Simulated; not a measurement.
**Charge state 0 of K_B in BP (F-43m)**

One charge state (0) of a substitutional impurity in BP (F-43m), run in a cell of 54 host atoms with 1 B taken out and 1 K put in.

Main program and level: unnamed code; plane-wave PAW DFT, r2SCAN; relaxation and single points of a defect supercell.

## (1) The starting structure

The cell holds 54 atoms: 26 B, 27 P and 1 K. Cell: a = 9.623 Å, b = 9.623 Å, c = 9.623 Å, α = 60.0°, β = 60.0°, γ = 60.0°. It derives from BP (space group F-43m). Nearest the centre at fractional (0.667, 0.333, 0.667): K47 at 0.00 Å, P22 at 1.96 Å, P40 at 1.96 Å, P24 at 1.96 Å, P28 at 1.96 Å, B41 at 3.21 Å, B35 at 3.21 Å, B29 at 3.21 Å.

Structure file:

```xyz
54
Lattice="0.0000 6.8046 6.8046 6.8046 0.0000 6.8046 6.8046 6.8046 0.0000" Properties=species:S:1:pos:R:3 pbc="T T T"
B     0.0000    0.0000    0.0000
P     3.4023    3.4023    3.4023
B     2.2682    2.2682    0.0000
P     5.6705    5.6705    3.4023
B     4.5364    4.5364    0.0000
P     7.9386    7.9386    3.4023
B     2.2682    0.0000    2.2682
P     5.6705    3.4023    5.6705
B     4.5364    2.2682    2.2682
P     7.9386    5.6705    5.6705
B     6.8046    4.5364    2.2682
P    10.2068    7.9386    5.6705
B     4.5364    0.0000    4.5364
P     7.9386    3.4023    7.9386
B     6.8046    2.2682    4.5364
P    10.2068    5.6705    7.9386
B     9.0727    4.5364    4.5364
P    12.4750    7.9386    7.9386
B     0.0000    2.2682    2.2682
P     3.4023    5.6705    5.6705
B     2.2682    4.5364    2.2682
P     5.6705    7.9386    5.6705
B     4.5364    6.8046    2.2682
P     7.9386   10.2068    5.6705
B     2.2682    2.2682    4.5364
P     5.6705    5.6705    7.9386
B     4.5364    4.5364    4.5364
P     7.9386    7.9386    7.9386
B     6.8046    6.8046    4.5364
P    10.2068   10.2068    7.9386
B     4.5364    2.2682    6.8046
P     7.9386    5.6705   10.2068
B     6.8046    4.5364    6.8046
P    10.2068    7.9386   10.2068
B     9.0727    6.8046    6.8046
P    12.4750   10.2068   10.2068
B     0.0000    4.5364    4.5364
P     3.4023    7.9386    7.9386
B     2.2682    6.8046    4.5364
P     5.6705   10.2068    7.9386
B     4.5364    9.0727    4.5364
P     7.9386   12.4750    7.9386
B     2.2682    4.5364    6.8046
P     5.6705    7.9386   10.2068
B     4.5364    6.8046    6.8046
P     7.9386   10.2068   10.2068
K     6.8046    9.0727    6.8046
P    10.2068   12.4750   10.2068
B     4.5364    4.5364    9.0727
P     7.9386    7.9386   12.4750
B     6.8046    6.8046    9.0727
P    10.2068   10.2068   12.4750
B     9.0727    9.0727    9.0727
P    12.4750   12.4750   12.4750
```

Screening for the image-charge correction: ε∞ = 9.31, ε0 = 9.42, computed on the host (DFPT, PBEsol, on the r2SCAN cell), and a cell off the functional's own equilibrium shifts the ionic part.

The cell's shortest repeat is 9.6 Å.

## (2) Relaxation, r2SCAN

Random displacements of about 0.05 Å break the site symmetry at the start, so that the relaxation can reach a distorted minimum if there is one. Forces are taken on a 2×2×2 shifted mesh.

q0.relax/input.yaml reads:

```yaml
crystal:
  lattice:
    - [0.0, 2.26818541, 2.26818541]
    - [2.26818541, 0.0, 2.26818541]
    - [2.26818541, 2.26818541, 0.0]
  atoms:
    - { symbol: B, position: [0.0, 0.0, 0.0] }
    - { symbol: P, position: [0.75, 0.75, 0.75] }
  supercell: [3, 3, 3]
  defects: [{ substitution: { at: 46, symbol: K } }]
basis:
  ecutwfc: 500
  xc_grid: 2
hamiltonian:
  xc: r2scan
  pseudopotentials: { kind: paw, paw: { folder: soft_1 } }
kpoints:
  mp_grid: { grid: [2, 2, 2], shift: [0.5, 0.5, 0.5] }
scf:
  occupations: { method: fixed }
  max_iter: 80
output:
  forces: true
  charged_corrections: { epsilon: 9.31, static_epsilon: 9.42 }
relax:
  f_tol: 0.02
  max_steps: 80
  random_displacement: { amplitude: 0.05, seed: 7985 }
checkpoint:
  write: "../q0.relax.run"
  compress: false
  write_wavefunctions: true
  write_every: 100000
```

Run with:

```
> dft run input.yaml --threads 4 --pin off --max-ram 7536MiB --backend cpu --events-out ev --progress --plain --runs-dir out
```

Numbers of over 12 decimals in the logs are rounded to 6 here.

The log of the run:

```text
[... repeated set-up lines and file paths are left out, and long positions are rounded to six places ...]
Engine: dft, aarch64-unknown-linux-gnu
Pseudopotentials: kind: paw
Pseudopotential: B, paw, valence charge 3, recommended cutoff 500 eV (meta_gga), soft_1/B.paw
Pseudopotential: P, paw, valence charge 5, recommended cutoff 500 eV (meta_gga), soft_1/P.paw
Pseudopotential: K, paw, valence charge 9, recommended cutoff 500 eV (meta_gga), soft_1/K.paw
Functional definition: r2SCAN
  parameter k0 = 0.174
  parameter k1 = 0.065
  parameter a1 = 4.9479
  exchange = r2scan_x(k0 = k0, k1 = k1, a1 = a1)
  correlation = r2scan_c
Crystal: 54 atoms, lattice volume = 630.129 Å³
Basis set: ecut = 500 eV, 16049 PW (Γ), exchange–correlation on 144×144×144 points (8 copies of the dense FFT grid, shifted against one another)
Bands: 165, of which v1, the nominal top of the filled ones, is band 111 counted from 1 (110 counted from 0)
Symmetry: 1 space group operations
k-points: 4 of 8 (time reversal used)
Non-local potential: B, projectors of the file, l = 0: 2, l = 1: 2, l = 2: 1
Non-local potential: P, projectors of the file, l = 0: 2, l = 1: 2, l = 2: 1
Non-local potential: K, projectors of the file, l = 0: 3, l = 1: 2, l = 2: 2
PAW form: soft (Blöchl's): semilocal exchange-correlation on the pseudo side does not see the compensation charge
PAW frozen core: B, regenerated for the run's functional (the file was generated under x = pbe(κ = 0.804, μ = 0.219515), c = pbe(β = 0.066725))
PAW frozen core: P, regenerated for the run's functional (the file was generated under x = pbe(κ = 0.804, μ = 0.219515), c = pbe(β = 0.066725))
PAW frozen core: K, regenerated for the run's functional (the file was generated under x = pbe(κ = 0.804, μ = 0.219515), c = pbe(β = 0.066725))
PAW one-centre angular grid: B, 302 points (default); XC on 223 of its mesh's 2233 points in the sphere
PAW one-centre angular grid: P, 302 points (default); XC on 160 Gauss nodes
PAW one-centre angular grid: K, 302 points (default); XC on 160 Gauss nodes
Initial density: superposition of atomic densities (chi_scale 0.1, normalization cell, long waves kept (reshape's long-wave potential 0.09 eV rms))
Initial wavefunctions: pseudopotential atomic-orbital guess
Functional: x = r2scan, c = r2scan; τ floored in thin density (d = 2e-4 eV/Å³)
SCF iter   1: F=—  HF=-26127.797535 eV  |F-HF|=—  |Δ(HF+E_count)|=         —  Δρ=8.67e-2  dr2=7.64e1  dr2_τ=5.94e0  ethr=3.10e-3  ⟨swp⟩=6.0  Hψ=2512  notcnv=0  defer=207
preconditioner: auto → Resta (q_TF=auto, 2.293 Å⁻¹)  ε∞=4.5  [insulator: Δε(μ)=0.153 eV  Ē_g=11.789 eV  n_scr=136 (ndim 8)  ℏωp=21.9 eV  f_vac=0.000  ε∞_Penn≈4.5]
SCF iter   2: F=—  HF=-26115.439699 eV  |F-HF|=—  |Δ(HF+E_count)|=    1.24e1  Δρ=4.39e-2  dr2=1.22e1  dr2_τ=6.88e-1  ethr=3.10e-3  ⟨swp⟩=5.0  Hψ=1252  notcnv=0  defer=207
SCF iter   3: F=—  HF=-26114.519289 eV  |F-HF|=—  |Δ(HF+E_count)|=   9.20e-1  Δρ=1.96e-2  dr2=3.28e0  dr2_τ=1.87e-1  ethr=3.10e-3  ⟨swp⟩=4.0  Hψ=1334  notcnv=0  defer=207
SCF iter   4: F=—  HF=-26114.625828 eV  |F-HF|=—  |Δ(HF+E_count)|=   1.07e-1  Δρ=1.22e-2  dr2=1.99e0  dr2_τ=6.60e-2  ethr=1.48e-3  ⟨swp⟩=3.8  Hψ=807  notcnv=0  defer=207
SCF iter   5: F=—  HF=-26114.367837 eV  |F-HF|=—  |Δ(HF+E_count)|=   2.58e-1  Δρ=5.11e-3  dr2=2.11e-1  dr2_τ=7.04e-3  ethr=8.94e-4  ⟨swp⟩=3.0  Hψ=673  notcnv=0  defer=206
SCF iter   6: F=—  HF=-26114.370016 eV  |F-HF|=—  |Δ(HF+E_count)|=   2.18e-3  Δρ=4.51e-3  dr2=1.97e-1  dr2_τ=8.43e-3  ethr=9.51e-5  ⟨swp⟩=3.5  Hψ=1000  notcnv=0  defer=208
SCF iter   7: F=—  HF=-26114.355914 eV  |F-HF|=—  |Δ(HF+E_count)|=   1.41e-2  Δρ=1.49e-3  dr2=2.37e-2  dr2_τ=9.27e-4  ethr=8.88e-5  ⟨swp⟩=3.0  Hψ=509  notcnv=0  defer=208
SCF iter   8: F=—  HF=-26114.356978 eV  |F-HF|=—  |Δ(HF+E_count)|=   1.06e-3  Δρ=1.53e-3  dr2=2.16e-2  dr2_τ=5.78e-4  ethr=1.07e-5  ⟨swp⟩=3.2  Hψ=744  notcnv=0  defer=208
SCF iter   9: F=—  HF=-26114.356164 eV  |F-HF|=—  |Δ(HF+E_count)|=   8.14e-4  Δρ=7.69e-4  dr2=4.96e-3  dr2_τ=3.83e-5  ethr=9.75e-6  ⟨swp⟩=2.0  Hψ=479  notcnv=0  defer=208
SCF iter  10: F=—  HF=-26114.355781 eV  |F-HF|=—  |Δ(HF+E_count)|=   3.82e-4  Δρ=1.00e-4  dr2=6.28e-5  dr2_τ=7.68e-6  ethr=2.23e-6  ⟨swp⟩=1.8  Hψ=708  notcnv=0  defer=208
SCF iter  11: F=-26114.355791 eV  HF=-26114.355791 eV  |F-HF|=2.31e-7  |Δ(HF+E_count)|=   9.84e-6  Δρ=3.35e-5  dr2=5.83e-6  dr2_τ=2.83e-7  ethr=4.50e-9  ⟨swp⟩=4.2  Hψ=2533  notcnv=0
SCF 1 converged in 11 iterations: F = -26114.355791 eV  dr2 = 5.83e-6
  greatest PAW one-centre occupation: 0.992 electrons in one spin orbital (limit 2), on the K atom at site 46 (counted from 0), in its partial waves of l = 0
relax step   1: F+E_penalty+E_count = -26114.35579110 eV  Δ(F+E_penalty+E_count) = +0.000e0 eV  max|allowed force component| = 8.424e0 eV/Å  Δτ_max = 0.0000 Å  (11 SCF iters, dr2 threshold 1.00e-5 eV, accepted)
[... the SCF cycles and remarks between the steps are left out from here to the last step ...]
relax step   2: F+E_penalty+E_count = -26121.75623872 eV  Δ(F+E_penalty+E_count) = -7.400e0 eV  max|allowed force component| = 4.936e0 eV/Å  Δτ_max = 0.1949 Å  (6 SCF iters, dr2 threshold 1.00e-4 eV, accepted)
relax step   3: F+E_penalty+E_count = -26125.16738017 eV  Δ(F+E_penalty+E_count) = -3.411e0 eV  max|allowed force component| = 2.511e0 eV/Å  Δτ_max = 0.1948 Å  (12 SCF iters, dr2 threshold 1.00e-4 eV, accepted)
relax step   4: F+E_penalty+E_count = -26126.56173564 eV  Δ(F+E_penalty+E_count) = -1.394e0 eV  max|allowed force component| = 1.014e0 eV/Å  Δτ_max = 0.1950 Å  (11 SCF iters, dr2 threshold 1.00e-4 eV, accepted)
relax step   5: F+E_penalty+E_count = -26126.95633110 eV  Δ(F+E_penalty+E_count) = -3.946e-1 eV  max|allowed force component| = 8.465e-1 eV/Å  Δτ_max = 0.2000 Å  (14 SCF iters, dr2 threshold 1.00e-4 eV, accepted)
relax step   6: F+E_penalty+E_count = -26127.21944797 eV  Δ(F+E_penalty+E_count) = -2.631e-1 eV  max|allowed force component| = 3.909e-1 eV/Å  Δτ_max = 0.1993 Å  (6 SCF iters, dr2 threshold 1.00e-4 eV, accepted)
relax step   7: F+E_penalty+E_count = -26127.28619933 eV  Δ(F+E_penalty+E_count) = -6.675e-2 eV  max|allowed force component| = 4.943e-1 eV/Å  Δτ_max = 0.1956 Å  (6 SCF iters, dr2 threshold 3.26e-5 eV, accepted)
relax step   8: F+E_penalty+E_count = -26127.25706802 eV  Δ(F+E_penalty+E_count) = +2.913e-2 eV  max|allowed force component| = 5.549e-1 eV/Å  Δτ_max = 0.2000 Å  (6 SCF iters, dr2 threshold 5.21e-5 eV, rejected (line search))
relax step   9: F+E_penalty+E_count = -26127.36785522 eV  Δ(F+E_penalty+E_count) = -8.166e-2 eV  max|allowed force component| = 1.158e-1 eV/Å  Δτ_max = 0.0979 Å  (7 SCF iters, accepted)
relax step  10: F+E_penalty+E_count = -26127.36219423 eV  Δ(F+E_penalty+E_count) = +5.661e-3 eV  max|allowed force component| = 1.705e-1 eV/Å  Δτ_max = 0.1000 Å  (7 SCF iters, dr2 threshold 8.38e-7 eV, rejected (line search))
relax step  11: F+E_penalty+E_count = -26127.37323848 eV  Δ(F+E_penalty+E_count) = -5.383e-3 eV  max|allowed force component| = 2.656e-2 eV/Å  Δτ_max = 0.0487 Å  (7 SCF iters, accepted)
SCF iter   1: F=—  HF=-26127.373479 eV  |F-HF|=—  |Δ(HF+E_count)|=         —  Δρ=2.02e-4  dr2=2.24e-4  dr2_τ=3.16e-4  ethr=2.12e-6  ⟨swp⟩=5.0  Hψ=1321  notcnv=0  defer=208
SCF iter   2: F=—  HF=-26127.373592 eV  |F-HF|=—  |Δ(HF+E_count)|=   1.14e-4  Δρ=1.14e-4  dr2=5.85e-5  dr2_τ=6.16e-7  ethr=1.01e-7  ⟨swp⟩=2.0  Hψ=1136  notcnv=0  defer=207
SCF iter   3: F=—  HF=-26127.373371 eV  |F-HF|=—  |Δ(HF+E_count)|=   2.21e-4  Δρ=2.42e-5  dr2=9.62e-6  dr2_τ=2.08e-7  ethr=2.63e-8  ⟨swp⟩=2.0  Hψ=881  notcnv=0  defer=207
SCF iter   4: F=—  HF=-26127.373371 eV  |F-HF|=—  |Δ(HF+E_count)|=   6.44e-7  Δρ=9.76e-6  dr2=9.17e-7  dr2_τ=2.64e-8  ethr=4.33e-9  ⟨swp⟩=2.0  Hψ=663  notcnv=0  defer=207
SCF iter   5: F=-26127.373371 eV  HF=-26127.373371 eV  |F-HF|=1.12e-8  |Δ(HF+E_count)|=   5.90e-8  Δρ=2.63e-6  dr2=3.55e-8  dr2_τ=1.73e-9  ethr=4.50e-11  ⟨swp⟩=4.0  Hψ=2462  notcnv=0
SCF 12 converged in 5 iterations: F = -26127.373371 eV  dr2 = 3.55e-8
relax step  12: F+E_penalty+E_count = -26127.37337058 eV  Δ(F+E_penalty+E_count) = -1.321e-4 eV  max|allowed force component| = 1.499e-2 eV/Å  Δτ_max = 0.0029 Å  (5 SCF iters, accepted)
NSCF: frozen V_eff on 4 k-points
the band table was solved once a step of the walk had ended and its energy, with any forces and stress, was formed, with the checks that follow a solve (3924 applications of the Hamiltonian). They found nothing against the state; [...]
iter 1 solved again at ethr=1.60e-11 eV; its pass at ethr=3.10e-3 eV (dr2=3.55e-8 eV) is discarded
SCF iter   1: F=—  HF=-26127.373371 eV  |F-HF|=—  |Δ(HF+E_count)|=         —  Δρ=2.63e-6  dr2=3.55e-8  dr2_τ=1.74e-9  ethr=1.60e-11  ⟨swp⟩=1.0  Hψ=1836  notcnv=0
SCF iter   2: F=-26127.373371 eV  HF=-26127.373371 eV  |F-HF|=6.51e-9  |Δ(HF+E_count)|=   9.90e-9  Δρ=1.60e-6  dr2=1.25e-8  dr2_τ=2.16e-10  ethr=1.60e-11  ⟨swp⟩=3.8  Hψ=1407  notcnv=0
SCF 13 converged in 2 iterations: F = -26127.373371 eV  dr2 = 1.25e-8
NSCF: frozen V_eff on 4 k-points
the band table was solved once a step of the walk had ended and its energy, with any forces and stress, was formed, with the checks that follow a solve (2478 applications of the Hamiltonian). They found nothing against the state; [...]
SCF converged after 2 iterations
Free energy (F): -26127.373371 eV
Harris-Foulkes:  -26127.373371 eV  (|F-HF|=6.51e-9)
Internal energy: -26127.373371 eV  (E = F + TS)
E sigma→0 (E₀):  -26127.373371 eV
Fermi energy:    10.045125 eV
--- Per-component energies (eV) ---
  E_band       = 490.770045
  E_kinetic    = 3496.300143
  E_local      = -2082.700379  (includes V_loc(G=0)·N_el)
  E_nonlocal   = 1059.847615
  E_hartree    = 638.887916
  E_xc         = -2852.702278
  E_vxc        = -3102.297470  (∫ρ·V_xc dr)
  E_paw        = -18142.349808  (= ΣΔE_a)
  E_vpaw       = -301.295079  (= ΣTr[D̂ρ^β])
  E_aug_tail   = 0.000005  (compensation charges beyond the density's cutoff)
  E_vtau       = 143.139459  (kinetic-family band-sum trace: ∫τ·v_τ [+ j·A + Jᵃ·Aᵃ] dr)
  E_ewald      = -8241.528162
  E_core_change = -3.128424  (= ΣΔE_core)
  E_smearing   = -0.000000  (= −TS)
  E_closure    = -0.000000  (closes the sum)
  Σ components = -26127.373371   (vs F -26127.373371, Δ=0.00e0)
--- Forces (eV/Å), atoms counted from 1 ---
  atom   1  B      0.00032674     0.00063855    -0.00123333
  atom   2  P      0.00415203     0.00944081    -0.00744717
  [... 19 atoms left out ...]
  atom  22  P     -0.00080655     0.00489618     0.00282170
  [... 1 atom left out ...]
  atom  24  P      0.00726271     0.00841702    -0.00782504
  atom  25  B      0.00356496     0.00271828    -0.00088248
  [... 2 atoms left out ...]
  atom  28  P     -0.00371148     0.00512186     0.00164124
  atom  29  B     -0.00224647    -0.00501228    -0.00160977
  [... 5 atoms left out ...]
  atom  35  B      0.00064672    -0.00106394     0.00439657
  [... 4 atoms left out ...]
  atom  40  P     -0.00046619    -0.00401105     0.00425682
  atom  41  B     -0.00335190     0.00006901    -0.00155235
  [... 3 atoms left out ...]
  atom  45  B     -0.00167707    -0.00429081    -0.00010314
  [... 1 atom left out ...]
  atom  47  K     -0.00365385    -0.00434704     0.00435850
  [... 7 atoms left out ...]
  max |Σ_I F_I| component: 4.13e-3 eV/Å
--- Band table (eV) ---
  k-point 0: bands = ["-21.3408", "-6.8990", "-6.0437", "-5.7240", [... 157 left out ...] "15.7322", "16.2829", "16.3286", "16.4572"]
  k-point 1: bands = ["-21.3408", "-6.6357", "-6.2003", "-5.9511", [... 157 left out ...] "15.7849", "15.8636", "15.9342", "15.9574"]
  [... further k-points left out ...]
--- Relaxed structure (12 steps of the walk, 10 accepted, 0 SCFs on fresh bases) ---
  F+E_penalty+E_count = -26127.37337058 eV   max|allowed force component| = 1.499e-2 eV/Å
  atoms:
    - { symbol: B, position: [-0.000821, 0.000107, 0.002019] }
    - { symbol: P, position: [0.254817, 0.252326, 0.242626] }
    [... 19 atoms left out ...]
    - { symbol: P, position: [0.546371, 0.213087, 0.558726] }
    [... 1 atom left out ...]
    - { symbol: P, position: [0.582780, 0.249237, 0.918815] }
    - { symbol: B, position: [0.336886, 0.333038, -0.001253] }
    [... 2 atoms left out ...]
    - { symbol: P, position: [0.554518, 0.655078, 0.570169] }
    - { symbol: B, position: [0.325826, 0.336639, 0.673014] }
    [... 5 atoms left out ...]
    - { symbol: B, position: [0.326498, 0.667104, 0.673021] }
    [... 4 atoms left out ...]
    - { symbol: P, position: [1.006852, 0.215851, 0.561978] }
    - { symbol: B, position: [0.669090, -0.007362, 0.674179] }
    [... 3 atoms left out ...]
    - { symbol: B, position: [0.664216, 0.330248, 0.327760] }
    [... 1 atom left out ...]
    - { symbol: K, position: [0.700606, 0.349234, 0.575069] }
    [... 7 atoms left out ...]
```

It took 5.5 min on 4 threads of Arm Neoverse V1, shared host; peak memory 3 GiB; 21 min of CPU time.

Step by step:

```
step  energy less that of the first step (eV)  largest force component (eV/Å)
   1                                   0.0000                          8.4235
   2                                  -7.4004                          4.9359
   3                                 -10.8116                          2.5105
   4                                 -12.2059                          1.0142
   5                                 -12.6005                          0.8465
   6                                 -12.8637                          0.3909
   7                                 -12.9304                          0.4943
   8                                 -12.9013                          0.5549
   9                                 -13.0121                          0.1158
  10                                 -13.0064                          0.1705
  11                                 -13.0174                          0.0266
  12                                 -13.0176                          0.0150
```

Relaxation steps 8, 10 were tried and not accepted.

The atoms that moved most (Å, from the sites as typed, ahead of the random displacement, the mean shift of all atoms taken out):

| atom | dx | dy | dz | length |
| --- | --- | --- | --- | --- |
| P22 | -0.415 | -0.415 | -0.507 | 0.775 |
| K47 | -0.511 | -0.388 | 0.335 | 0.724 |
| P40 | -0.374 | 0.473 | 0.377 | 0.711 |
| P28 | 0.402 | -0.281 | 0.288 | 0.569 |
| B45 | -0.055 | -0.050 | -0.041 | 0.085 |
| B41 | 0.005 | 0.072 | -0.037 | 0.081 |
| B5 | 0.011 | 0.039 | -0.068 | 0.080 |
| B29 | 0.069 | -0.004 | -0.032 | 0.077 |

The largest force component ends at 0.0150 eV/Å, within the tolerance of 0.02 eV/Å. The energy fell by 13.02 eV, counted from the randomly displaced start.

Neighbours of K47 at the end:

```
atom  distance (Å)
 P22         2.516
 P40         2.521
 P28         2.536
 B45         2.674
 P24         2.704
  B9         2.709
 B51         2.781
 P38         3.070
```

(Part 1 of 2 ends here.)

[Logs are printed without paths, hosts, clocks, repeated set-up lines and the standing remarks that a program may print on its own settings, such as how far it seeks lower states.]

[Hosts, paths, dates, database ids (printed as entryN), source tags and the programs' standing remarks are cut or masked in the printed files.]

[A defect's name tells the site on which it was built; relaxed atoms can leave that site.]

[For some hosts the program warned that the k-mesh of the response run may be too coarse for force constants and the static dielectric constant; such warnings are not shown here.]
